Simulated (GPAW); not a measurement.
**SiNi3: what the settings do to the optical spectrum**

How far do the settings move the optical read-outs of SiNi3? The cell comes from an older database entry, whose edges can differ from later determinations, mostly by under a per cent.

Method: DFT, PBE, plane-wave PAW (GPAW data sets), scalar-relativistic, RPA, optical limit, in GPAW 26.7.0.

Most raw output is cut from this account.

The database entry behind the starting cell differs from later determinations by our own check (an axis about 0.9 % long against later determinations), so it need not match the best structure at ambient conditions.

### Step 1. The starting structure

It takes space group Pm-3m (No. 221, cubic). Conventional cell: a = 3.542 Å, b = 3.542 Å, c = 3.542 Å, α = 90.00°, β = 90.00°, γ = 90.00°. Nearest to Ni lie 8 Ni at 2.50 Å and 4 Si at 2.50 Å. Nearest to Si lie 12 Ni at 2.50 Å. Farther neighbours are not listed.

As a file:

```
Ni Si
1.0
     3.54200    0.00000    0.00000
     0.00000    3.54200    0.00000
     0.00000    0.00000    3.54200
Ni Si
3 1
Cartesian
  1.7710 1.7710 0.0000
  1.7710 0.0000 1.7710
  0.0000 1.7710 1.7710
  0.0000 0.0000 0.0000
```

### Step 2. Dielectric function, RPA

Transitions between filled and empty bands, summed over the zone, give the optical response, so mesh, band count and broadening shape it.

The induced potential is part of this response.

df.py

```python
from gpaw.response.df import DielectricFunction

df = DielectricFunction('full.gpw', frequencies={'type': 'nonlinear', 'domega0': 0.03, 'omega2': 8},
                        ecut=50,
                        eta=0.05,
                        nbands=50,
                        rate=0.03,
                        txt='df.txt')
for direction in ['x']:
    df.get_dielectric_function(xc='RPA', direction=direction, filename=f'df_{direction}.csv')
```

Command:

```sh
$ OMP_NUM_THREADS=1 python df.py
```

The job ended after 43 s (1 thread of Intel Xeon Platinum 8375C at 2.90GHz (Ice Lake), shared host; peak memory 0.26 GiB).

The Im ε, E ∥ x has structure finer than the step of the table below, so its rows give means over 0.5 eV, whole bins alone (the curve runs from 0.305 to 15.0 eV). Peaks (eV: height): 1.04: 89.6, 1.38: 65.7.

Sum at mesh points, not converged in k. Table of Im ε, E ∥ x by photon energy; means over each step:

```csv
photon energy (eV),"Im ε, E ∥ x"
1.0,58.6
1.5,50.6
2.0,22.2
2.5,12.3
3.0,8.23
3.5,6.82
4.0,7.57
4.5,9.49
5.0,8.82
5.5,9.01
6.0,8.51
6.5,6.49
7.0,5.89
7.5,4.90
8.0,4.70
8.5,4.23
9.0,4.27
9.5,3.90
10.0,3.34
10.5,2.76
11.0,2.22
11.5,1.79
12.0,1.51
12.5,1.66
13.0,1.74
13.5,1.53
14.0,1.22
14.5,1.12
```

### Step 3. Local-field cutoff, 15 eV

The size of the dielectric matrix is changed.

Changes to df.py since step 2:

```diff
@@ -3,3 +3,3 @@
 df = DielectricFunction('full.gpw', frequencies={'type': 'nonlinear', 'domega0': 0.03, 'omega2': 8},
-                        ecut=50,
+                        ecut=15,
                         eta=0.05,
```

Command:

```sh
$ OMP_NUM_THREADS=1 python df.py
```

Elapsed: 39 s, on 1 thread; peak memory 0.25 GiB.

The local-field cutoff is low, so local fields may not be converged.

The Im ε has structure finer than the step of the table below, so its rows give means over 0.5 eV, whole bins alone (the curve runs from 0.305 to 15.0 eV). Peaks (eV: height): base run 1.04: 89.6, 1.38: 65.7; local-field cutoff, 15 eV 1.04: 89.6, 1.38: 65.6.

The runs together. The Im ε by photon energy; means over each step:

```csv
photon energy (eV),base run,"local-field cutoff, 15 eV"
1.0,58.6,58.6
1.5,50.6,50.5
2.0,22.2,22.2
2.5,12.3,12.3
3.0,8.23,8.23
3.5,6.82,6.84
4.0,7.57,7.59
4.5,9.49,9.62
5.0,8.82,8.97
5.5,9.01,9.05
6.0,8.51,8.49
6.5,6.49,6.46
7.0,5.89,5.87
7.5,4.90,4.89
8.0,4.70,4.70
8.5,4.23,4.20
9.0,4.27,4.26
9.5,3.90,3.87
10.0,3.34,3.32
10.5,2.76,2.75
11.0,2.22,2.21
11.5,1.79,1.78
12.0,1.51,1.51
12.5,1.66,1.66
13.0,1.74,1.73
13.5,1.53,1.53
14.0,1.22,1.21
14.5,1.12,1.13
```

### Step 4. Fewer bands

Transitions reach only as high as the empty bands summed, and the bands left out also lower the static response.

Changes to df.py since step 3:

```diff
@@ -3,5 +3,5 @@
 df = DielectricFunction('full.gpw', frequencies={'type': 'nonlinear', 'domega0': 0.03, 'omega2': 8},
-                        ecut=15,
+                        ecut=50,
                         eta=0.05,
-                        nbands=50,
+                        nbands=34,
                         rate=0.03,
```

Command:

```sh
$ OMP_NUM_THREADS=1 python df.py
```

Run time: 23 s. Hardware: 1 thread; peak memory 0.26 GiB.

The runs together. Im ε against photon energy; read off at these points:

```csv
photon energy (eV),base run,fewer bands
0.50,24.8,24.8
1.00,71.3,71.1
1.38,65.3,65.1
1.50,53.0,52.9
2.00,22.6,22.6
2.50,11.3,11.3
3.00,7.57,7.57
3.50,6.33,6.31
4.00,8.09,8.06
4.50,7.86,7.86
5.00,9.30,9.38
5.50,8.28,8.30
6.00,7.72,7.76
6.50,6.25,6.27
7.00,6.57,6.60
7.50,5.51,5.53
8.00,4.18,4.17
8.50,4.33,4.29
9.00,4.63,4.60
9.50,3.82,3.81
10.00,3.48,3.46
10.50,2.88,2.86
11.00,2.02,1.96
11.50,1.72,1.55
12.00,1.51,1.19
12.50,1.65,-
13.00,1.98,-
13.50,1.47,-
14.00,1.17,-
14.50,1.13,-
```

The most distinct maxima of the Im ε (base run) lie at 1.04 and 1.38 eV, the highest at 1.04 eV.

### Step 5. Another setting tried

In this try the input is made faulty on purpose, to show what that does.

Changes to df.py since step 4:

```diff
@@ -4,4 +4,4 @@
                         ecut=50,
-                        eta=0.05,
-                        nbands=34,
+                        eta=2.0,
+                        nbands=50,
                         rate=0.03,
```

Command:

```sh
$ OMP_NUM_THREADS=1 python df.py
```

Run time: 42 s. Hardware: 1 thread; peak memory 0.26 GiB.

The run finished. A setting was moved off its sound value on purpose, so it serves as a test and not as the result.

The fault put into the input: a broadening of electronvolts.

The cure is to go back to the base run's input.

The Im ε has structure finer than the step of the table below, so its rows give means over 0.5 eV, whole bins alone (the curve runs from 0.305 to 15.0 eV). Peaks (eV: height): sound run 1.04: 89.6, 1.38: 65.7; this run 1.99: 9.81.

The runs together. Table of Im ε by photon energy; means over each step:

```csv
photon energy (eV),sound run,this run
1.0,58.6,7.53
1.5,50.6,9.28
2.0,22.2,9.78
2.5,12.3,9.42
3.0,8.23,8.73
3.5,6.82,8.04
4.0,7.57,7.48
4.5,9.49,7.03
5.0,8.82,6.66
5.5,9.01,6.29
6.0,8.51,5.91
6.5,6.49,5.51
7.0,5.89,5.11
7.5,4.90,4.72
8.0,4.70,4.36
8.5,4.23,4.02
9.0,4.27,3.71
9.5,3.90,3.41
10.0,3.34,3.11
10.5,2.76,2.83
11.0,2.22,2.57
11.5,1.79,2.33
12.0,1.51,2.12
12.5,1.66,1.95
13.0,1.74,1.79
13.5,1.53,1.64
14.0,1.22,1.51
14.5,1.12,1.39
```

### Step 6. Broadening, 0.3 eV

Only the lines' width or shape changes, not the transitions.

Changes to df.py since step 5:

```diff
@@ -4,3 +4,3 @@
                         ecut=50,
-                        eta=2.0,
+                        eta=0.3,
                         nbands=50,
```

Command:

```sh
$ OMP_NUM_THREADS=1 python df.py
```

Wall time 45 s (1 thread); peak memory 0.26 GiB.

The Im ε has structure finer than the step of the table below, so its rows give means over 0.5 eV, whole bins alone (the curve runs from 0.305 to 15.0 eV). Peaks (eV: height): base run 1.04: 89.6, 1.38: 65.7; broadening, 0.3 eV 1.14: 44.0.

The runs together. Im ε against photon energy; means over each step:

```csv
photon energy (eV),base run,"broadening, 0.3 eV"
1.0,58.6,40.0
1.5,50.6,38.4
2.0,22.2,23.1
2.5,12.3,14.0
3.0,8.23,9.71
3.5,6.82,8.00
4.0,7.57,8.09
4.5,9.49,8.67
5.0,8.82,8.65
5.5,9.01,8.44
6.0,8.51,7.80
6.5,6.49,6.60
7.0,5.89,5.82
7.5,4.90,5.13
8.0,4.70,4.69
8.5,4.23,4.29
9.0,4.27,4.11
9.5,3.90,3.78
10.0,3.34,3.30
10.5,2.76,2.80
11.0,2.22,2.33
11.5,1.79,1.94
12.0,1.51,1.71
12.5,1.66,1.70
13.0,1.74,1.68
13.5,1.53,1.51
14.0,1.22,1.30
14.5,1.12,1.18
```

### Step 7. Coarser mesh, 6×6×6

A change of the response mesh tests the sum over the zone.

This step: DFT, PBE, plane-wave PAW (GPAW data sets), scalar-relativistic, bands at fixed density (GPAW 26.7.0).

nscf.py

```python
from ase.dft.bandgap import bandgap
from gpaw import GPAW, FermiDirac

calc = GPAW('gs.gpw').fixed_density(kpts={'size': (6, 6, 6), 'gamma': True}, nbands=56, convergence={'bands': 50},
                                    occupations=FermiDirac(0.05), txt='nscf.txt')
print('gap (eV)', bandgap(calc, output=None)[0])
print('direct gap (eV)', bandgap(calc, direct=True, output=None)[0])
print('top band over the Fermi level (eV)', min(calc.get_eigenvalues(kpt=k)[49] for k in range(len(calc.get_ibz_k_points()))) - calc.get_fermi_level())
calc.write('full.gpw', mode='all')
```

Command:

```sh
$ OMP_NUM_THREADS=1 python nscf.py
```

The job ended after 51 s (1 thread; peak memory 0.21 GiB).

### Step 8. Dielectric function on the coarser mesh, 6×6×6

This step: DFT, PBE, plane-wave PAW (GPAW data sets), scalar-relativistic, RPA, optical limit (GPAW 26.7.0).

Changes to df.py since step 6:

```diff
@@ -4,3 +4,3 @@
                         ecut=50,
-                        eta=0.3,
+                        eta=0.05,
                         nbands=50,
```

Command:

```sh
$ OMP_NUM_THREADS=1 python df.py
```

Elapsed: 19 s, on 1 thread; peak memory 0.25 GiB.

The sum runs over mesh points 0.30 Å⁻¹ apart with no interpolation, so peaks are partly noise of the mesh, and the Drude plasma energy, a sum over the Fermi surface, isn't converged.

The Im ε has structure finer than the step of the table below, so its rows give means over 0.5 eV, whole bins alone (the curve runs from 0.305 to 15.0 eV). Peaks (eV: height): base run 1.04: 89.6, 1.38: 65.7; dielectric function on the coarser mesh, 6×6×6 0.72: 91.8, 1.14: 112, 1.84: 46.2.

The runs together. The Im ε by photon energy; means over each step:

```csv
photon energy (eV),base run,"dielectric function on the coarser mesh, 6×6×6"
1.0,58.6,58.9
1.5,50.6,40.0
2.0,22.2,28.7
2.5,12.3,10.8
3.0,8.23,8.23
3.5,6.82,6.72
4.0,7.57,8.05
4.5,9.49,9.45
5.0,8.82,7.81
5.5,9.01,9.37
6.0,8.51,8.57
6.5,6.49,7.20
7.0,5.89,5.93
7.5,4.90,4.19
8.0,4.70,4.43
8.5,4.23,3.90
9.0,4.27,5.26
9.5,3.90,4.59
10.0,3.34,2.86
10.5,2.76,1.98
11.0,2.22,2.03
11.5,1.79,2.04
12.0,1.51,1.66
12.5,1.66,2.12
13.0,1.74,1.58
13.5,1.53,1.41
14.0,1.22,1.31
14.5,1.12,1.04
```

### Step 9. Results

The carriers' damping of 0.03 eV is typed, not computed; it shapes the response at the lowest energies. The magnetic state comes from one start and need not be the lowest. In this version of GPAW the matrix elements of the optical limit are incomplete, which can lower ε − 1 by up to a tenth where first-row anions or d states rule, and shift it by more in d metals. GPAW's carrier term has the form −ωp²/(ω + i·rate)², which damps like twice the rate and fails at low energy, so the curves leave the lowest energies out. In the base run the sum runs over mesh points 0.18 Å⁻¹ apart with no interpolation, so peaks are partly noise of the mesh, and the Drude plasma energy, a sum over the Fermi surface, isn't converged.

[Machine, clock and banner lines and Python warnings are left out of the logs.]

[Logs are printed without paths, hosts, clocks, repeated set-up lines and the standing remarks that a program may print on its own settings, such as how far it seeks lower states.]

[Hosts, paths, dates, database ids (printed as entryN), source tags and the programs' standing remarks are cut or masked in the printed files.]
